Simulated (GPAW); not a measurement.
Consider Li on a Na site in NaMoO2.

```xyz
16
Lattice="-3.2336 1.8669 -5.2193 3.2336 1.8669 -5.2193 0.0000 -3.7338 -5.2193" Properties=species:S:1:pos:R:3 pbc="T T T"
Mo    0.0000    0.0000    0.0000
Mo    1.6168    0.9334  -10.4386
Mo   -1.6168    0.9334  -10.4386
Mo    0.0000    1.8669   -5.2193
Li    0.0000    0.0000   -7.8290
Na    1.6168    0.9334   -2.6097
Na   -1.6168    0.9334   -2.6097
Na    0.0000   -1.8669   -2.6097
O     0.0000   -0.0001   -4.1016
O    -1.5750   -0.9093   -9.2913
O     1.5750   -0.9093   -9.2913
O     0.0000    1.8185   -9.2914
O     0.0000    0.0001  -11.5563
O     1.5750    0.9093   -6.3667
O    -1.5750    0.9093   -6.3667
O     0.0000   -1.8185   -6.3666
```

Absorber: atom 5, with 6 O at 2.33 Å (octahedral; the defect atom itself). Method: GPAW, PBE, excited-electron core hole (neutral cell), 16-atom cell with 6.4 Å between holes, 5×5×5 k points, dipole transitions, Gaussian full width 0.9 eV up to 4 eV, rising linearly to 3.5 eV at 25 eV.

Q: Where do the maxima of the Li K edge fall?

Main maxima up to 24 eV above the zero (height): 1.8 eV (2.24), 3.5 eV (3.77), 5.4 eV (1.54), 9.0 eV (1.06) and 19.8 eV (0.64). A K edge sees empty p states on the absorber. The total-energy difference is 60.42 eV. One term is added: -3.34 eV, since the hole is spin-paired here and a spin-polarised one costs that much less in the free atom (computed apart). The photon energy is then 57.08 eV. The tabulated edge of the element is 54.7 eV. The functional leaves an error of a few eV in such absolute values.

The Li K spectrum (energy from the lowest empty level; intensity scaled to a mean of 1 over the first 20 eV):

| E (eV) | isotropic | ε ∥ x | ε ∥ z |
| --- | --- | --- | --- |
| -2.0 | 0.00 | 0.00 | 0.00 |
| -1.5 | 0.00 | 0.00 | 0.00 |
| -1.0 | 0.00 | 0.00 | 0.00 |
| -0.5 | 0.02 | 0.03 | 0.01 |
| 0.0 | 0.14 | 0.17 | 0.09 |
| 0.5 | 0.33 | 0.32 | 0.36 |
| 1.0 | 0.95 | 0.91 | 1.03 |
| 1.5 | 2.04 | 2.17 | 1.77 |
| 2.0 | 2.17 | 2.30 | 1.91 |
| 2.5 | 2.10 | 2.16 | 1.99 |
| 3.0 | 3.01 | 3.29 | 2.46 |
| 3.5 | 3.77 | 4.31 | 2.70 |
| 4.0 | 3.16 | 3.17 | 3.15 |
| 4.5 | 1.92 | 1.41 | 2.94 |
| 5.0 | 1.45 | 1.18 | 1.99 |
| 5.5 | 1.53 | 1.27 | 2.05 |
| 6.0 | 1.16 | 0.73 | 2.03 |
| 6.5 | 0.90 | 0.51 | 1.67 |
| 7.0 | 0.90 | 0.72 | 1.26 |
| 7.5 | 0.94 | 0.96 | 0.90 |
| 8.0 | 0.97 | 1.08 | 0.77 |
| 8.5 | 1.03 | 1.15 | 0.78 |
| 9.0 | 1.06 | 1.20 | 0.78 |
| 9.5 | 0.99 | 1.13 | 0.70 |
| 10.0 | 0.81 | 0.92 | 0.58 |
| 10.5 | 0.64 | 0.71 | 0.50 |
| 11.0 | 0.53 | 0.57 | 0.46 |
| 11.5 | 0.48 | 0.50 | 0.44 |
| 12.0 | 0.44 | 0.44 | 0.43 |
| 12.5 | 0.39 | 0.39 | 0.38 |
| 13.0 | 0.33 | 0.34 | 0.32 |
| 13.5 | 0.29 | 0.31 | 0.24 |
| 14.0 | 0.25 | 0.28 | 0.20 |
| 14.5 | 0.24 | 0.27 | 0.17 |
| 15.0 | 0.25 | 0.29 | 0.18 |
| 15.5 | 0.29 | 0.33 | 0.20 |
| 16.0 | 0.34 | 0.40 | 0.24 |
| 16.5 | 0.41 | 0.47 | 0.29 |
| 17.0 | 0.47 | 0.54 | 0.34 |
| 17.5 | 0.52 | 0.59 | 0.38 |
| 18.0 | 0.56 | 0.63 | 0.43 |
| 18.5 | 0.59 | 0.65 | 0.47 |
| 19.0 | 0.62 | 0.67 | 0.52 |
| 19.5 | 0.64 | 0.67 | 0.57 |
| 20.0 | 0.64 | 0.65 | 0.62 |
| 20.5 | 0.62 | 0.60 | 0.65 |
| 21.0 | 0.58 | 0.54 | 0.66 |
| 21.5 | 0.54 | 0.48 | 0.65 |
| 22.0 | 0.49 | 0.42 | 0.63 |
| 22.5 | 0.45 | 0.38 | 0.61 |
| 23.0 | 0.43 | 0.35 | 0.59 |
| 23.5 | 0.42 | 0.33 | 0.60 |
| 24.0 | 0.41 | 0.31 | 0.62 |
| 24.5 | 0.41 | 0.30 | 0.64 |
| 25.0 | 0.42 | 0.29 | 0.67 |
| 25.5 | 0.43 | 0.30 | 0.68 |
| 26.0 | 0.43 | 0.32 | 0.67 |
| 26.5 | 0.44 | 0.35 | 0.63 |
| 27.0 | 0.46 | 0.40 | 0.58 |
| 27.5 | 0.47 | 0.45 | 0.52 |

The cell shows no gap over 0.35 eV; the host's own band filling, the defect's levels or the functional may be the cause. In so small a cell the defects form an ordered array, and no site is far from one. The holes are only 6.4 Å apart, so the shape is probably not converged with cell size; no larger cell was run here. The mesh is coarse (0.24 Å⁻¹ between points), so small maxima may be mesh ripples.

Run times and hardware (GPAW, PBE, Na3LiMo4O8, 16 atoms, cutoff 450 eV), all on 4 MPI ranks of Arm Neoverse V1, shared host:

| run | k-mesh | spectrum's k-mesh | empty bands | core hole | wall time |
| --- | --- | --- | --- | --- | --- |
| SCF | 5×5×5 | – | – | – | 2.2 min |
| core-level spectrum | 4×4×4 | 5×5×5 | 110 | XCH | 5 min |

[Banner, clock and machine lines of the logs are left out without a mark of their own.]

[Logs are printed without paths, hosts, clocks, repeated set-up lines and the standing remarks that a program may print on its own settings, such as how far it seeks lower states.]

[Hosts, paths, dates, database ids (printed as entryN), source tags and the programs' standing remarks are cut or masked in the printed files.]

[Lists of maxima count a maximum above −3 eV only where it reaches 4 % of the highest in the window and stands out from its surroundings by 2 % of it (1.5 % where it reaches 55 %); shoulders and weaker maxima are passed over, and of the rest the first, up to two pre-edge ones and the few strongest are named.]
